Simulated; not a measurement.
Computed results, one entry a study.

## Os (P6_3/mmc): coupling and resistivity against added charge

Symmetry: P6_3/mmc, No. 194, hexagonal system. Conventional cell: a = 2.752 Å, b = 2.752 Å, c = 4.353 Å, α = 90.00°, β = 90.00°, γ = 120.00°. Nearest to Os lie 12 Os at 2.69 to 2.75 Å.

```
Os
1.0
     2.75163    0.00000    0.00000
    -1.37582    2.38298    0.00000
     0.00000    0.00000    4.35322
Os
2
Direct
  0.33333 0.66667 0.25000
  0.66667 0.33333 0.75000
```

* method: DFT PBE, scalar-relativistic, plane waves, PAW; PAW set soft_1
* program: unnamed code
* settings of one run: cutoff 420 eV, 12×12×6 k-mesh, Methfessel-Paxton occupations, smearing width 0.2 eV, 18×18×12 scattering mesh, 3×3×2 q-mesh, PAW set soft 1
* cost: 13 runs, 23 min in all on 8 threads of Arm Neoverse V1, shared host (the runs of this entry)
* notes: No spin–orbit coupling, which matters for Os. The cell is held at the neutral lattice, and the background stands in for dopants, which would also scatter. By the run’s own test, which takes the component that moves most, the resistivity at 300 K moves by 7 % between its two finest scattering meshes, so it is not converged. In the run quoted no mode is imaginary at the wavevectors of the 3×3×2 mesh; wavevectors off that mesh are interpolated. Only scattering by harmonic phonons counts; impurities, grain boundaries and thermal expansion are left out.
* run: PBE, q 3×3×2, k 12×12×6, scattering 18×18×12
* coupling constant λ: 0.433
* log mean phonon energy ħω_log: 19.2 meV
* states at the Fermi level: 0.618 states/eV/spin/cell
* resistivity at 300 K: 9.02, 9.02, 6.05 μΩ cm (xx, yy, zz)
* Drude plasma energy: 7.85, 7.85, 9.19 eV (xx, yy, zz)
* resistivity times mean free path: 6.48, 6.48, 4.45 × 10⁻¹⁶ Ω m² (xx, yy, zz)
* Hall coefficient at 300 K: 13, 13, 9.6 (field along x, y, z) × 10⁻¹¹ m³/C
* change between its two finest scattering meshes: λ 1 %, resistivity at 300 K 7 %
* time of that run: 2.5 min
* -0.2 electrons a cell: N(E_F), λ, ρ(300 K): 0.632 states/eV a spin, 0.447, 8.05 μΩ cm
* -0.15 electrons a cell: N(E_F), λ, ρ(300 K): 0.634 states/eV a spin, 0.448, 8.04 μΩ cm
* -0.1 electrons a cell: N(E_F), λ, ρ(300 K): 0.631 states/eV a spin, 0.445, 8.05 μΩ cm
* -0.05 electrons a cell: N(E_F), λ, ρ(300 K): 0.625 states/eV a spin, 0.440, 8.05 μΩ cm
* +0 electrons a cell: N(E_F), λ, ρ(300 K): 0.618 states/eV a spin, 0.433, 8.03 μΩ cm
* +0.05 electrons a cell: N(E_F), λ, ρ(300 K): 0.612 states/eV a spin, 0.426, 7.98 μΩ cm
* +0.1 electrons a cell: N(E_F), λ, ρ(300 K): 0.606 states/eV a spin, 0.420, 7.92 μΩ cm
* +0.15 electrons a cell: N(E_F), λ, ρ(300 K): 0.605 states/eV a spin, 0.417, 7.86 μΩ cm
* +0.2 electrons a cell: N(E_F), λ, ρ(300 K): 0.604 states/eV a spin, 0.414, 7.81 μΩ cm

Over the 9 runs that ended, ρ(300 K) of Os (P6_3/mmc) spans 7.81 to 8.05 μΩ cm and λ 0.414 to 0.448; the run with 0.2 electrons added a cell on a uniform background lies farthest from the median resistivity of 8.03 (-3 %). λ rises and falls with the density of states across the fillings, though the phonons change too.

[Logs are printed without paths, hosts, clocks, repeated set-up lines and the standing remarks that a program may print on its own settings, such as how far it seeks lower states.]

[Hosts, paths, dates, database ids (printed as entryN), source tags and the programs' standing remarks are cut or masked in the printed files.]
